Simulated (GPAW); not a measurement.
# Core-hole calculation of the Ti K edge in MgTi2O4 (Imm2), part 2 of 3

What does one-electron theory with a core hole give for the Ti K edge of MgTi2O4 (Imm2)?

GPAW 26.7.0; X-ray absorption from dipole matrix elements to empty bands, plane-wave PAW LDA.

So far. Step 2 (Ground state of the crystal): The mesh shows no gap, so the system is treated as a metal and the core electron is put at the Fermi level (neutral cell).

## Step 4: Spectrum with XCH, Ti atom 1

The holes are 5.4 Å apart. In GPAW the data set carries the hole's charge, so charge=0 means a charged cell and charge=-1 a neutral one. The excited electron is kept in the cell, where it fills the lowest empty states and screens the hole. After the field has converged, empty bands are computed with the density fixed and the dipole matrix elements are summed.

The absorber has 2 O at 1.96 Å, 1 O at 2.04 Å, 2 O at 2.11 Å and 1 O at 2.21 Å (distorted octahedral, site symmetry mm2).

Contents of xas.py:

```python
import numpy as np
from ase import Atoms
from ase.parallel import parprint, paropen
from gpaw import GPAW, PW, FermiDirac, Mixer, MixerDif, setup_paths
from gpaw.test import gen
setup_paths.insert(0, '.')
gen('Ti', name='fch1s', xcname='LDA', corehole=(1, 0, 1), write_xml=True)
from gpaw.mpi import world
world.barrier()

atoms = Atoms('Ti4Mg2O8',
    cell=[[-1.9495115, 2.1084415, 4.609437],
     [1.9495115, -2.1084415, 4.609437],
     [3.899023, 4.216883, 0]],
    scaled_positions=[[0.979753, 0.979753, 0],
     [0.479753, 0.479753, 0.5],
     [0.0305395, 0.5305395, 0.25],
     [0.5305395, 0.0305395, 0.75],
     [0.453137, 0.953137, 0.25],
     [0.953137, 0.453137, 0.75],
     [0.7589555, 0.7589555, 0],
     [0.2589555, 0.2589555, 0.5],
     [0.23811, 0.73811, 0.25],
     [0.73811, 0.23811, 0.75],
     [0.219903, 0.219903, 0],
     [0.719903, 0.719903, 0.5],
     [0.7481735, 0.2481735, 0.25],
     [0.2481735, 0.7481735, 0.75]],
    pbc=True)
atoms.calc = calc = GPAW(legacy_gpaw=True, mode=PW(500, force_complex_dtype=True), xc='LDA', setups={0: 'fch1s'},
    kpts={'size': (4, 4, 4), 'gamma': True}, occupations=FermiDirac(0.1),
    charge=-1, mixer=Mixer(0.1, 5, 50), maxiter=150,
    convergence={'density': 0.0001, 'eigenstates': 1e-6}, txt='scf.txt')
energy = atoms.get_potential_energy() + calc.get_reference_energy()
ef = calc.get_fermi_level()
out = dict(energy=energy, fermi=ef, forces=atoms.get_forces().tolist())
parprint(f'all-electron energy {energy:.4f} eV, Fermi level {ef:.4f} eV')
ev = np.array([[calc.get_eigenvalues(k, s) for k in range(len(calc.get_ibz_k_points()))] for s in range(calc.get_number_of_spins())])
out['homo'], out['lumo'], out['counts'] = ev[ev < ef].max(), ev[ev > ef].min(), sorted(set((ev < ef).sum((0, 2)).tolist()))
out['filled'] = (ev[:, 0] < ef).sum(1).tolist()

from ase.units import Ha
from gpaw.xas import dipole_matrix_elements
nb = int(calc.get_number_of_electrons() / 2) + 113
top, nb = nb, nb + 8 + nb // 12
nscf = calc.fixed_density(kpts={'size': (4, 4, 4), 'gamma': True}, nbands=nb,
    convergence={'bands': top, 'eigenstates': 5e-3}, maxiter=60, txt='nscf.txt')
cell = atoms.cell.array
ops = [cell.T @ U.T @ np.linalg.inv(cell.T) for U in nscf.wfs.kd.symmetry.op_scc]
E = np.arange(-6, 34, 0.1)
fwhm = np.interp(E, [4, 25], [0.94, 3.5])
Y, X, zero, highest = 0, 0, 1e9, 1e9
for spin in range(nscf.get_number_of_spins()):
    wfs = nscf.wfs
    mine = wfs.bd.get_slice()  # this rank's bands
    A = dipole_matrix_elements(wfs.setups[0])
    eps = np.zeros((wfs.kd.nibzkpts, nb))
    d = np.zeros((3, A.shape[1], wfs.kd.nibzkpts, nb), complex)
    for kpt in wfs.kpt_u:
        if kpt.s == spin and 0 in kpt.P_ani:
            eps[kpt.k, mine] = kpt.eps_n * Ha
            d[:, :, kpt.k, mine] = (kpt.weight * wfs.nspins / 2) ** 0.5 * np.inner(A, kpt.P_ani[0])
    world.sum(eps)
    world.sum(d)
    T = np.einsum('amkn,bmkn->abkn', d, d.conj()).real
    T = sum(np.einsum('ai,ijkn,bj->abkn', R, T, R) for R in ops) / len(ops)
    empty = eps > ef
    zero, highest = min(zero, eps[empty].min()), min(highest, eps[:, top - 1].min())
    lines = [(eps, T, empty)] if spin == 0 else lines + [(eps, T, empty)]
for eps, T, empty in lines:
    f = np.einsum('aakn->akn', T).reshape(3, -1)
    x = eps.ravel() - zero
    w = np.interp(x, E, fwhm) / 2.35482
    g = np.exp(-0.5 * ((E[:, None] - x) / w) ** 2) / (w * (2 * np.pi) ** 0.5)
    Y = Y + (f * empty.ravel()) @ g.T
    X = X + (f * ~empty.ravel()) @ g.T
out.update(E=E.round(2).tolist(), xas=Y.tolist(), xes=X.tolist(), zero=zero, valid=highest - zero, nk=len(eps), nb=nb)
for i in range(0, len(E), 10):
    parprint(f'{E[i]:7.2f}', *(f'{v:10.3e}' for v in Y[:, i]))
import json
with paropen('out.json', 'w') as f:
    json.dump(out, f)
```

Launch:

```console
$ OMP_NUM_THREADS=1 mpirun -n 4 gpaw python xas.py
```

Numbers of over 12 decimals in the logs are rounded to 6 here.

Output:

```text
Input parameters:
  charge: -1
  convergence: {density: 0.0001,
                eigenstates: 1e-06}
  kpts: {gamma: True,
         size: (4, 4, 4)}
  maxiter: 150
  mixer: {backend: pulay,
          beta: 0.1,
          method: separate,
          nmaxold: 5,
          weight: 50}
  mode: {ecut: 500.0,
         force_complex_dtype: True,
         name: pw}
  occupations: {fixmagmom: False,
                name: fermi-dirac,
                width: 0.1}
  setups: {0: fch1s}

Initialize ...

[... PAW data sets ...]

Reference energy: -114791.181475  # eV

Spin-paired calculation

[... convergence settings ...]
Symmetries present (total): 2
  [... symmetry matrices ...]

64 k-points: 4 x 4 x 4 Monkhorst-Pack grid + [1/8,1/8,1/8]
24 k-points in the irreducible part of the Brillouin zone
       k-points in crystal coordinates                weights
   0:     0.00000000    0.00000000    0.00000000          1/64
   1:     0.00000000    0.00000000    0.25000000          2/64
   2:     0.00000000    0.00000000    0.50000000          1/64
   3:     0.25000000   -0.25000000   -0.25000000          2/64
   4:     0.25000000   -0.25000000    0.00000000          2/64
   5:     0.25000000   -0.25000000    0.25000000          2/64
   6:     0.25000000   -0.25000000    0.50000000          2/64
   7:     0.25000000    0.00000000   -0.25000000          4/64
   8:     0.25000000    0.00000000    0.00000000          4/64
   9:     0.25000000    0.00000000    0.25000000          4/64
          ...
  23:     0.50000000    0.50000000    0.50000000          1/64

Wave functions: Plane wave expansion
  Cutoff energy: 500.000 eV
  Number of coefficients (min, max): 3821, 3875
  Pulay-stress correction: 0.000000 eV/Ang^3 (de/decut=0.000000)
  Using FFTW library
  Wavefunction extrapolation:
    Improved wavefunction reuse through dual PAW basis

Occupation numbers: Fermi-Dirac:
  width: 0.1000  # eV

Eigensolver
   Davidson(niter=2)

Densities:
  Coarse grid: 30*30*30 grid
  Fine grid: 60*60*60 grid
  Total Charge: 0.000000

Density mixing:
  Method: separate
  Backend: pulay
  Linear mixing parameter: 0.1
  old densities: 5
  Width of damping distribution: 1.1
  Damping of long wavelength oscillations: 50

[... Hamiltonian set-up ...]
Number of atoms: 14
Number of atomic orbitals: 100
Number of bands in calculation: 75
Number of valence electrons: 117
Bands to converge: occupied

... initialized

Initializing position-dependent things.

Density initialized from atomic densities
Creating initial wave functions:
  75 bands from LCAO basis set

       Ti
              Mg
             O
       O
            MgO
        O    Ti   O
            O Ti
             O

       O    Ti

Atomic positions and initial magnetic moments

Positions:
   0 Ti     0.000000   -0.000000    9.032219    ( 0.0000,  0.0000,  0.0000)
   1 Ti     1.949512    2.108442    4.422782    ( 0.0000,  0.0000,  0.0000)
   2 Ti     1.949512   -0.000000    2.586258    ( 0.0000,  0.0000,  0.0000)
   3 Ti     1.949511    4.216883    2.586258    ( 0.0000,  0.0000,  0.0000)
   4 Mg     1.949512    0.000000    6.482131    ( 0.0000,  0.0000,  0.0000)
   5 Mg     1.949511    4.216883    6.482131    ( 0.0000,  0.0000,  0.0000)
   6 O     -0.000000    0.000000    6.996715    ( 0.0000,  0.0000,  0.0000)
[...]
11 O      1.949512    2.108442    6.636695    ( 0.0000,  0.0000,  0.0000)
  12 O     -0.000000    2.108442    4.592599    ( 0.0000,  0.0000,  0.0000)
  13 O      3.899023    2.108441    4.592599    ( 0.0000,  0.0000,  0.0000)

Unit cell:
           periodic     x           y           z      points  spacing
  1. axis:    yes   -1.949512    2.108442    4.609437    30     0.1621
  2. axis:    yes    1.949512   -2.108442    4.609437    30     0.1621
  3. axis:    yes    3.899023    4.216883    0.000000    30     0.1909

  Lengths:   5.430749   5.430749   5.743212
  Angles:   92.370145  87.629855  63.844499

Effective grid spacing dv^(1/3) = 0.1777

iter:   1  -155.633943
iter:   2  -132.358519   -0.48  -0.99
iter:   3  -130.340376   -0.95  -1.18
iter:   4  -130.459649   -0.67  -1.27
iter:   5  -129.172405   -1.62  -1.41
iter:   6  -129.100213   -1.98  -1.50
iter:   7  -129.050141   -1.56  -1.50
iter:   8  -128.781531   -2.02  -1.82
iter:   9  -128.683158   -2.38  -2.08
iter:  10  -128.668028   -2.90  -2.36
iter:  11  -128.661149c  -3.05  -2.58
iter:  12  -128.659316c  -3.93  -2.88
iter:  13  -128.658657c  -4.36  -2.97
iter:  14  -128.658999c  -4.69  -3.13
iter:  15  -128.658779c  -4.72  -3.19
iter:  16  -128.658773c  -5.27  -3.33
iter:  17  -128.658700c  -5.47  -3.60
iter:  18  -128.658696c  -5.60  -3.79
iter:  19  -128.658668c  -6.07c -4.13c

Converged after 19 iterations.

Dipole moment: (-0.000000, -0.000000, 3.311972) |e|*Ang

Energy contributions relative to reference atoms: (reference = -114791.181475)

Kinetic:        +80.704841
Potential:      -87.060019
External:        +0.000000
XC:            -121.712870
Entropy (-ST):   -0.276965
Local:           -0.452138
SIC:             +0.000000
--------------------------
Free energy:   -128.797150
Extrapolated:  -128.658668

Showing only first 2 kpts
 Kpt  Band  Eigenvalues  Occupancy
  0    56      6.70698    1.99997
  0    57      6.71012    1.99997
  0    58      7.85995    0.79840
  0    59      7.97485    0.34793

  1    56      6.85153    1.99987
  1    57      7.20687    1.99562
  1    58      7.87611    0.72233
[...]
Fermi level: 7.81907

No gap
No difference between direct/indirect transitions

Forces in eV/Ang:
  0 Ti    0.00000    0.00000    0.25082
  1 Ti    0.00000    0.00000    0.58339
  2 Ti   -0.06671   -0.36100    0.13300
  3 Ti    0.06671    0.36100    0.13300
  4 Mg   -0.07763   -0.10977    0.01869
  5 Mg    0.07763    0.10977    0.01869
  6 O     0.00000    0.00000    0.15503
[...]
11 O     0.00000    0.00000    0.01634
 12 O    -0.13553    0.00109   -0.28648
 13 O     0.13553   -0.00109   -0.28648
Scalar-relativistic atomic LDA calculation for Ti (Titanium, Z=22)
Core hole in 1s state (1s occupation: 1.0)
600 radial gridpoints.
|------------------------------------------------|
|------------------------------------------------|
[... the atom generator's iteration count ...]

Energy contributions:
-------------------------
Kinetic:     +672.671614
XC:           -34.028348
Potential:  -1307.172598
-------------------------
Total:       -668.529332

state      eigenvalue         ekin         rmax
-----------------------------------------------
1s^1.0 :  -187.828620   240.500426        0.045
2s^2.0 :   -22.002726    43.832967        0.262
2p^6.0 :   -18.989232    43.629197        0.209
3s^2.0 :    -2.983269     9.467322        0.829
3p^6.0 :    -2.108060     8.391345        0.840
3d^2.0 :    -0.666650     5.344221        0.850
4s^2.0 :    -0.460559     1.379460        2.509
4p^0.0 :    -0.300118     0.992184        2.957
-----------------------------------------------
(units: Bohr and Hartree)

Generating PAW setup
Kinetic energy of the core from tauc = 593.006445
Cutoffs:
rc(s)=2.400
rc(p)=2.000
rc(d)=2.000
rc(vbar)=1.800
rc(comp)=2.300
rc(nct)=2.400

Kinetic energy of the core states: 589.941539
Charge: 1.0
Core electrons: 9.0
Valence electrons: 12.0
Pseudo-core charge: 0.000000
Shape function alpha=1.890
Pseudo-electron charge 5.350237
state    eigenvalue         norm
--------------------------------
3s(2) :    -2.983269     0.223229
4s(2) :    -0.460559     1.020774
3p(6) :    -2.108060     0.336604
4p(0) :    -0.300118     0.967107
3d(2) :    -0.666650     0.421304
*d    :     0.333350
--------------------------------

Diagonalizing with gridspacing h=0.050

state   all-electron     PAW
-------------------------------
3s:      -2.983269    -2.983558
3p:      -2.108060    -2.108705
3d:      -0.666650    -0.667242
*f:                   -0.026873
-------------------------------
all-electron energy -114919.8401 eV, Fermi level 7.8191 eV
[...]
31.00  7.556e-07  4.232e-07  4.326e-07
  32.00  6.734e-07  3.881e-07  3.818e-07
  33.00  5.908e-07  3.433e-07  3.175e-07
```

It took 88 s on 4 MPI ranks of Intel Xeon Platinum 8559C (Emerald Rapids), shared host; peak memory 0.47 GiB; 5.9 min of CPU time.

The Ti K spectrum, Ti atom 1, excited-electron core hole (neutral cell) (energy from the lowest empty level; intensity scaled to a mean of 1 over the first 20 eV; polarised curves are means over the symmetry-equivalent atoms):

| E (eV) | isotropic | ε ∥ x | ε ∥ y | ε ∥ z |
| --- | --- | --- | --- | --- |
| -2.00 | 0.00 | 0.00 | 0.00 | 0.00 |
| -1.25 | 0.00 | 0.00 | 0.00 | 0.00 |
| -0.50 | 0.01 | 0.03 | 0.00 | 0.01 |
| 0.25 | 0.06 | 0.07 | 0.02 | 0.09 |
| 1.00 | 0.11 | 0.03 | 0.11 | 0.20 |
| 1.75 | 0.14 | 0.11 | 0.13 | 0.17 |
| 2.50 | 0.12 | 0.12 | 0.12 | 0.11 |
| 3.25 | 0.18 | 0.15 | 0.28 | 0.09 |
| 4.00 | 0.23 | 0.30 | 0.27 | 0.12 |
| 4.75 | 0.18 | 0.24 | 0.10 | 0.21 |
| 5.50 | 0.23 | 0.18 | 0.14 | 0.39 |
| 6.25 | 0.42 | 0.20 | 0.54 | 0.52 |
| 7.00 | 0.54 | 0.20 | 0.84 | 0.58 |
| 7.75 | 0.48 | 0.18 | 0.64 | 0.61 |
| 8.50 | 0.51 | 0.25 | 0.56 | 0.71 |
| 9.25 | 0.64 | 0.35 | 0.77 | 0.79 |
| 10.00 | 0.78 | 0.39 | 1.05 | 0.89 |
| 10.75 | 0.99 | 0.59 | 1.22 | 1.15 |
| 11.50 | 1.27 | 1.01 | 1.31 | 1.47 |
| 12.25 | 1.42 | 1.39 | 1.25 | 1.61 |
| 13.00 | 1.42 | 1.38 | 1.23 | 1.64 |
| 13.75 | 1.53 | 1.12 | 1.55 | 1.93 |
| 14.50 | 1.90 | 0.98 | 2.34 | 2.38 |
| 15.25 | 2.32 | 1.14 | 3.12 | 2.69 |
| 16.00 | 2.46 | 1.50 | 3.19 | 2.69 |
| 16.75 | 2.31 | 1.91 | 2.57 | 2.43 |
| 17.50 | 2.04 | 2.19 | 1.89 | 2.04 |
| 18.25 | 1.77 | 2.21 | 1.45 | 1.63 |
| 19.00 | 1.52 | 2.02 | 1.22 | 1.30 |
| 19.75 | 1.29 | 1.74 | 1.07 | 1.06 |
| 20.50 | 1.09 | 1.43 | 0.96 | 0.88 |
| 21.25 | 0.94 | 1.16 | 0.90 | 0.77 |
| 22.00 | 0.88 | 0.97 | 0.90 | 0.76 |
| 22.75 | 0.88 | 0.86 | 0.94 | 0.83 |
| 23.50 | 0.92 | 0.82 | 1.03 | 0.93 |
| 24.25 | 1.00 | 0.83 | 1.15 | 1.04 |
| 25.00 | 1.10 | 0.90 | 1.25 | 1.15 |
| 25.75 | 1.20 | 1.06 | 1.31 | 1.23 |
| 26.50 | 1.28 | 1.27 | 1.29 | 1.26 |
| 27.25 | 1.32 | 1.50 | 1.23 | 1.23 |
| 28.00 | 1.34 | 1.69 | 1.16 | 1.16 |
| 28.75 | 1.32 | 1.79 | 1.09 | 1.08 |
| 29.50 | 1.28 | 1.79 | 1.02 | 1.02 |
| 30.25 | 1.22 | 1.73 | 0.96 | 0.98 |
| 31.00 | 1.15 | 1.62 | 0.91 | 0.93 |
| 31.75 | 1.06 | 1.49 | 0.85 | 0.85 |

Main maxima below 30 eV (height): 3.9 eV (0.23), 7.0 eV (0.54), 15.9 eV (2.46) and 27.9 eV (1.34). A K edge sees empty p states. The first eV above the zero hold little dipole weight, as the lowest empty bands are of d character; the main edge, of 4p character, rises through 0.6 near 9 eV above the zero.

The total-energy difference is 4971.02 eV. One term is added: -22.68 eV, since the hole is spin-paired here and a spin-polarised one costs that much less in the free atom (computed apart). The photon energy is then 4948.34 eV. The tabulated edge of the element is 4966 eV. The functional leaves an error in such absolute values: in the free atom LDA prices this hole 13.2 eV below PBE (computed apart), and PBE is itself good to a few eV.

(Part 2 of 3 ends here.)

[Banner, clock and machine lines of the logs are left out without a mark of their own.]

[Logs are printed without paths, hosts, clocks, repeated set-up lines and the standing remarks that a program may print on its own settings, such as how far it seeks lower states.]

[Hosts, paths, dates, database ids (printed as entryN), source tags and the programs' standing remarks are cut or masked in the printed files.]

[Lists of maxima count a maximum above −3 eV only where it reaches 4 % of the highest in the window and stands out from its surroundings by 2 % of it (1.5 % where it reaches 55 %); shoulders and weaker maxima are passed over, and of the rest the first, up to two pre-edge ones and the few strongest are named.]
